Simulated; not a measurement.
## Magnetic state of EuGe3Pt from several starts: cost of one run

PBE with U = 6 eV on Eu f; plane-wave spin-polarised DFT, collinear, PAW, self-consistent single point; PAW set soft_1. The cell holds 10 atoms.

This order needs a doubled cell of 10 atoms.

Input file input.yaml:

```yaml
crystal:
  lattice:
    - [-2.23165, 2.23165, 5.03125]
    - [2.23165, -2.23165, 5.03125]
    - [4.4633, 4.4633, -10.0625]
  atoms:
    - { symbol: Eu, position: [0.0, 0.0, 0.0], spin: 7.0 }
    - { symbol: Eu, position: [0.0, 0.0, 0.5], spin: -7.0 }
    - { symbol: Ge, position: [0.4045, 0.4045, 0.0] }
    - { symbol: Ge, position: [0.4045, 0.4045, 0.5] }
    - { symbol: Ge, position: [0.75688, 0.25688, 0.25] }
    - { symbol: Ge, position: [0.75688, 0.25688, 0.75] }
    - { symbol: Ge, position: [0.25688, 0.75688, 0.25] }
    - { symbol: Ge, position: [0.25688, 0.75688, 0.75] }
    - { symbol: Pt, position: [0.64751, 0.64751, 0.0] }
    - { symbol: Pt, position: [0.64751, 0.64751, 0.5] }
magnetization:
  spin_polarized: true
kpoints:
  mp_grid: { grid: [10, 10, 5] }
hamiltonian:
  xc: pbe
  hubbard:
    sites: [{ species: Eu, l: f, u_eff: 6.0 }]
    projectors: ortho-atomic
  pseudopotentials: { kind: paw, paw: { folder: soft_1 } }
scf:
  occupations: { method: fermi_dirac, width: 0.05 }
  lower_state_search: "off"
checkpoint:
  write: ground.run
  compress: false
  write_wavefunctions: false
  write_every: 100000
```

On the command line:

```
$ dft run input.yaml --threads 4 --pin off --max-ram 8192MiB --backend cpu --events-out ev --progress --plain --runs-dir out
```

The cutoff in use is 420 eV. For reference, a run of the same kind (5 atoms, 102 k-points, 51 bands, 1,977 plane waves and two spins; 14 SCF cycles) took 84 s and 1.2 GiB on the same hardware.

What time and memory should one allow on 4 threads of Arm Neoverse N1, shared host?

A cutoff of 420 eV is a sphere of radius 10.5 Å⁻¹, so a cell of 200 Å³ holds about V·G³/6π² = 3,918 plane waves. Symmetry cuts the 10×10×5 mesh from 500 to 93 points. The run has 93 k-points, 101 bands, 3,927 plane waves and two spins. Taking the work of a cycle as k-points × spins × bands × plane waves, that is 3.6 times the reference, or 5 min at the reference's 14 cycles. The run needed as many. One copy of the wavefunctions takes 1.1 GiB at 16 bytes a coefficient, against 0.31 GiB in the reference; grids, projectors and work arrays come on top. Measured: about 2.5 min, with a peak of 2.9 GiB. The run was quicker than this simple count says.

[Logs and program files are shortened in this print: banners, set-up blocks, solver, clock and traceback lines can be left out without a mark of their own.]

[Logs are printed without paths, hosts, clocks, repeated set-up lines and the standing remarks that a program may print on its own settings, such as how far it seeks lower states.]

[Hosts, paths, dates, database ids (printed as entryN), source tags and the programs' standing remarks are cut or masked in the printed files.]

[Where a cell is said to come from a database of computed structures, the database is the Materials Project.]
